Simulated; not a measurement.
# MgO (Fm-3m): Si_O, q = −2, part 2 of 2

Aim: the structure, spin and electronic states of Si_O in MgO (Fm-3m) with charge −2. The model is a cell of 54 host atoms with 1 O taken out and 1 Si put in.

Plane-wave PAW DFT, r2SCAN; relaxation and single points of a defect supercell at fixed charge in a uniform background.

So far: Set-up; Relaxing the atoms, r2SCAN.

**3. Levels and charges at this geometry**

Level of this step: plane-wave PAW DFT, r2SCAN; single point of a charged defect supercell on the structure relaxed with r2SCAN; PAW set soft_1.

The relaxed structure is kept and the sampling changed to a 2×2×2 shifted mesh. This run also reports how far each state near the gap is spread.

The sampling is now a 2×2×2 shifted mesh.

qm2.point/input.yaml reads:

```yaml
crystal:
  checkpoint: "../qm2.relax.run"
  host: checkpoint
total_charge: -2
basis:
  ecutwfc: 500
  xc_grid: 2
hamiltonian:
  xc: r2scan
  pseudopotentials: { kind: paw, paw: { folder: soft_1 } }
kpoints:
  mp_grid: { grid: [2, 2, 2], shift: [0.5, 0.5, 0.5] }
scf:
  occupations: { method: fermi_dirac, width: 0.01 }
  max_iter: 100
output:
  forces: true
  eigenvalues: true
  charged_corrections:
    epsilon: 3.24
    static_epsilon: 10.37
    defect_position: [0.5, 0.5, 0.5]
  eigenstates: { localisation: true }
  populations: true
  band_densities: [{ bands: [v1, v1] }, { bands: [c1, c1] }]
  write_density: true
  write_potential: true
  volumetric_format: npy
  elf: true
checkpoint:
  read: "../qm2.relax.run"
  write: "../qm2.point.run"
  compress: false
  write_wavefunctions: false
  write_every: 100000
```

The run is started by

```
dft run input.yaml --threads 4 --pin off --max-ram 15073MiB --backend cpu --events-out ev --progress --plain --runs-dir out
```

Numbers of over 12 decimals in the logs are rounded to 6 here.

The log of the run:

```text
[...]
crystal.checkpoint: the structure is that of <dir>, a `relax` run, at its step 6: its result, under r2scan at a charge of -2 e; 54 atoms read, 0 with a starting moment; crystal.structure_sha256 for this input is
[...]
Crystal: 54 atoms, lattice volume = 502.776 Å³
Basis set: ecut = 500 eV, 12675 PW (Γ), exchange–correlation on 144×144×144 points (8 copies of the dense FFT grid, shifted against one another)
Bands: 270, of which v1, the nominal top of the filled ones, is band 216 counted from 1 (215 counted from 0)
Symmetry: 1 space group operations
[...]
k-points: 4 of 8 (time reversal used)
[...]
Stability of the state it starts from, as read at its close in the unpolarized treatment: not read negative (Ritz values of 1 − χ₀K, real part plus size of imaginary part, from 0.94 to 1.2, by its mixing steps under no symmetry)
[...]
SCF iter   6: F=-67489.264369 eV  HF=-67489.264369 eV  |F-HF|=1.99e-8  |Δ(HF+E_count)|=   3.17e-7  Δρ=5.67e-6  dr2=9.24e-8  dr2_τ=1.23e-8  ethr=2.31e-11  ⟨swp⟩=10.5  Hψ=7495  notcnv=0
SCF 1 converged in 6 iterations: F = -67489.264369 eV  dr2 = 9.24e-8
[...]
SCF converged after 6 iterations
Free energy (F): -67489.264369 eV
[...]
Internal energy: -67489.264369 eV  (E = F + TS)
E sigma→0 (E₀):  -67489.264369 eV
Fermi energy:    13.094769 eV
[...]
--- Forces (eV/Å), atoms counted from 1 ---
  atom   1  Mg    -0.00047612     0.00119800     0.00097650
  atom   2  O      0.00190037     0.00247809     0.00224827
  [... 7 atoms left out ...]
  atom  10  O      0.01004042     0.00505684     0.00508046
  [... 5 atoms left out ...]
  atom  16  O     -0.02951617     0.02993268    -0.00006487
  [... 9 atoms left out ...]
  atom  26  O      0.00566157     0.00563560     0.01085823
  [... 1 atom left out ...]
  atom  28  Si     0.00285416     0.00244332    -0.00002413
  atom  29  Mg    -0.01653867    -0.01576376    -0.00245278
  [... 3 atoms left out ...]
  atom  33  Mg    -0.01452948    -0.00250342    -0.01515227
  [... 1 atom left out ...]
  atom  35  Mg     0.00187817     0.01700003     0.01532908
  [... 9 atoms left out ...]
  atom  45  Mg    -0.00202910    -0.01581200    -0.01434348
  [... 1 atom left out ...]
  atom  47  Mg     0.01417450     0.00151560     0.01439880
  [... 3 atoms left out ...]
  atom  51  Mg     0.01553305     0.01488273     0.00127015
  [... 3 atoms left out ...]
  max |Σ_I F_I| component: 3.36e-2 eV/Å
--- Charged-cell corrections in eV (Makov–Payne, q = -2.000 e, ε = 3.240 of the electrons, 10.370 with the ions) ---
[...]
E_corr1          = +3.228629  (monopole, q²α_M/2εL)
  F Makov-Payne    = n/a  (the rows are of the electrons' constant alone; dft place-levels tells what screens the charge)
[...]
--- Band table (eV) ---
[...]
[... further k-points left out ...]
--- Löwdin populations: 54 sites ---
  site symbol       q [e]
     0     Mg      8.4311
     1      O      7.4349
  [... 7 atoms left out ...]
     9      O      7.4422
  [... 5 atoms left out ...]
    15      O      7.4426
  [... 9 atoms left out ...]
    25      O      7.4422
  [... 1 atom left out ...]
    27     Si      6.7791
    28     Mg      8.4668
  [... 3 atoms left out ...]
    32     Mg      8.4668
  [... 1 atom left out ...]
    34     Mg      8.4668
  [... 9 atoms left out ...]
    44     Mg      8.4668
  [... 1 atom left out ...]
    46     Mg      8.4668
  [... 3 atoms left out ...]
    50     Mg      8.4668
  [... 3 atoms left out ...]
  spilling = 0.008768 (of n_electrons = 432.000000)
--- Band densities, each state counted as filled ---
  window                                       electrons  max residual (eV)  cut levels
  bands: [v1, v1]                               2.000000             2.4e-9           1
  bands: [c1, c1]                               2.000000             1.1e-4           0
```

The job ended after 62 s (4 threads of Arm Neoverse V1, shared host; peak memory 3.4 GiB; 4 min of CPU time).

Under r2SCAN at a 2×2×2 shifted mesh the largest force component on this structure is 0.03 eV/Å.

States next to the filling edge at the first k-point, on the run's own zero (eigenstates.tsv). The participation number counts the atoms that a state is spread over, of 54; bands count from 0.

```
spin  band  energy (eV)  occupation  participation  largest share on  share
both   210        7.590        2.00            9.5               O16   0.13
both   211        7.663        2.00           18.7               O26   0.10
both   212        7.663        2.00           18.6               O22   0.11
both   213       11.887        2.00            5.2              Si28   0.41
both   214       12.077        2.00            5.0              Si28   0.41
both   215       12.077        2.00            5.0              Si28   0.41
both   216       14.105        0.00           51.7                O6   0.03
both   217       15.944        0.00           52.4                O6   0.03
both   218       16.368        0.00           48.7              Si28   0.03
both   219       16.512        0.00           50.6               O14   0.03
both   220       16.512        0.00           50.6                O6   0.03
```

Under r2SCAN at the first k-point of a 2×2×2 shifted mesh, the highest filled state is spread over 5 of 54 atoms, and the lowest empty one, 2.03 eV above it, is spread over 52 of 54 atoms.

Valence electrons by atom (Löwdin), nearest atoms first, with the excess over far atoms of the same element, which can also hold differences between inequivalent host sites (the log counts sites from 0):

```csv
atom,distance from the centre (Å),electrons,excess
Si28,0.01,6.779,-
Mg33,2.24,8.467,0.029
Mg29,2.24,8.467,0.029
Mg45,2.24,8.467,0.029
Mg35,2.24,8.467,0.029
Mg51,2.25,8.467,0.029
Mg47,2.25,8.467,0.029
O10,3.10,7.442,0.007
```

Smooth density of the highest filled band in the ac plane at fractional y = 0.500, through the centre, with atoms of O and Si within 0.45 Å of it.

Ten even steps from '0' (0.00 Å⁻³) to '9' (0.14 Å⁻³), each cell a mean:
```
0000000000000000000000000
0021000000000000000000000
0034000000001000000000000
0002630000012100000000000
0000661000001100000000000
0000110000000000000000000
0000000012210000000000000
0000000134431000000000000
0000001257863100000000000
0000000258974200000000000
0000100136752111000000000
0001210013421122100021100
0000110001111256410011000
0000000000012589631000000
0000000000012589741000000
0000000000001356531000000
0000000000000123310000000
0000000000000001100000000
0000000000001000000252000
0000000000002200000295000
0000000000001100000023310
0000000000000000000001320
0000000000000000000000010
0000000000000000000000000
```
Columns run along a (8.9 Å), rows up along c (8.9 Å). Atoms in or near the plane, at fractional coordinates: O at (0.17, 0.17), O at (0.15, 0.50), O at (0.15, 0.85), O at (0.50, 0.15), Si at (0.50, 0.50), O at (0.50, 0.85), O at (0.85, 0.15), O at (0.85, 0.50), O at (0.83, 0.83).

Smooth density of the lowest empty band in the ac plane at fractional y = 0.500, through the centre, with atoms of O and Si within 0.45 Å of it.

Ten steps, logarithmic in the rise over the least value, from '_' (0.000 Å⁻³) to '@' (0.053 Å⁻³), each cell a mean:
```
____....--==++++==::________..::----::::------::..
__::++++----==++==::::++++::..::--::..----::::----
::::##%%##----====----##%%##::::--::::**%%##--::--
--::++%%%%++::------::**%%%%++..----::**@@@@##::--
====::++##++::..::::..--**##++..--==----##@@%%----
==++==::::--..__....____::----..--====----**++::::
==++++==::________....________..--==++==--::....--
========--::__..::::::::..____..--========----::--
--::------::....::--====--::....::::--------------
....----....__..--==++======::........::--::..::::
__::**##++::____::============::..____==####==....
__::**@@%%++..__..--====----==--::____--##@@##==__
____==##%%**::____::--==----====--..__..++%%%%++__
......--++++::____..::--====++==--::____..==++==__
::--::::::::::::......::--======--::....::::::....
----------====----::____..::------..__..----====--
==::..::--==++====::..______........____::--==++==
==..::==::--==++==--......____..______....::==++++
==..++%%##==--====::--++++--__..::..__--++==::--==
==::++@@@@##----==::--##%%##--::----..--##%%**::--
----::##@@%%++::----..**%%%%++::--==--::**@@%%++..
::--::::++**==..----..::**##++..--====----**##++..
..::----::....::----::__..--::..--==++==--::--::__
__..::--========----..________::--========--::____
```
Columns run along a (8.9 Å), rows up along c (8.9 Å). Atoms in or near the plane, at fractional coordinates: O at (0.17, 0.17), O at (0.15, 0.50), O at (0.15, 0.85), O at (0.50, 0.15), Si at (0.50, 0.50), O at (0.50, 0.85), O at (0.85, 0.15), O at (0.85, 0.50), O at (0.83, 0.83).

ELF in the ac plane at fractional y = 0.500, through the centre, with atoms of O and Si within 0.45 Å of it. It is the smooth field of the valence electrons, not physical close to the nuclei.

Ten even steps from '0' (0.05) to '9' (0.83), each cell a mean:
```
2576410004775200015642000
4899961016999840048997400
3897896116987883048989840
1796598303885697127955972
0389899400588898304986895
1048997300137998401599996
0002553113322355200047874
0010011147875211000101221
2565201479999851014653000
4899831489978996127998510
3898982389744699416988951
1796596259843369724974883
1488698328964359942696896
1158999414997569972279997
1003787401589999972026885
0000123100136899841001231
1455300002321356411231000
2799851015886311114787400
2898896116999851026999840
1697488415986895116976883
1279689612796698204985796
1038999720389998401599997
1002688510026897300147986
0111023100111243100002442
```
Columns run along a (8.9 Å), rows up along c (8.9 Å). Atoms in or near the plane, at fractional coordinates: O at (0.17, 0.17), O at (0.15, 0.50), O at (0.15, 0.85), O at (0.50, 0.15), Si at (0.50, 0.50), O at (0.50, 0.85), O at (0.85, 0.15), O at (0.85, 0.50), O at (0.83, 0.83).

From the caveats of place-levels on the r2SCAN run of this state at a 2×2×2 shifted mesh, each cut to its opening words:

- charge −2: it parts from the run that its charge is read beside by 2 carriers, of which the mean alone is read, by its potential at epsilon 3.24, taken for that of held [...]
- charge −2: its alignment with the host at atomic sites is doubtful: the cell is too small to show whether the defect's potential has decayed: take a larger one

**4. Outcome**

| Quantity | Value |
| --- | --- |
| charge | −2 |
| total moment | none, the run has no spin polarisation |
| energy gained in the first finished relaxation of this state as set up | 4.49 eV, from the randomly displaced start |
| largest displacement from the ideal sites | 0.14 Å |
| neighbours of Si28 | Mg 2.24, Mg 2.24, Mg 2.24, Mg 2.24, Mg 2.25, Mg 2.25 Å |
| correction by place-levels, image charge and alignment (r2SCAN) | 0.64 eV |
| move of Si28 off its site | 0.00 Å |
| highest filled state at the first k-point | spread over 5 of 54 atoms |
| lowest empty state at the first k-point | 2.03 eV above it, spread over 52 of 54 atoms |

**Reading.** At charge −2 the cell relaxes by 4.49 eV from its start (a figure that depends in part on that start) in its first finished relaxation; after the last one (r2SCAN) atoms stand up to 0.14 Å from the ideal sites; at the first k-point the highest filled state is spread over 5 of 54 atoms and the lowest empty one lies 2.03 eV above it. place-levels (r2SCAN) holds charge −2 at 0 μB, and puts (−1/−2) at 5.01 eV above the valence top, with a gap of 5.68 eV. The energy fell by 4.493 eV from the randomly displaced start; against the sites as typed, Mg45 ends farthest off, by 0.14 Å, once the mean shift is taken out. Against a neutral run at the same places, place-levels reads the difference in charge as narrow (0.90 Å where it is widest against the cell, wide from 1.26 Å); the carrier so read can be that of either run. What this leaves open: the images are only 8.9 Å apart; r2SCAN makes the gap too small and tends to spread out bound carriers.

[Logs are printed without paths, hosts, clocks, repeated set-up lines and the standing remarks that a program may print on its own settings, such as how far it seeks lower states.]

[Hosts, paths, dates, database ids (printed as entryN), source tags and the programs' standing remarks are cut or masked in the printed files.]

[A defect's name tells the site on which it was built; relaxed atoms can leave that site.]

[For some hosts the program warned that the k-mesh of the response run may be too coarse for force constants and the static dielectric constant; such warnings are not shown here.]
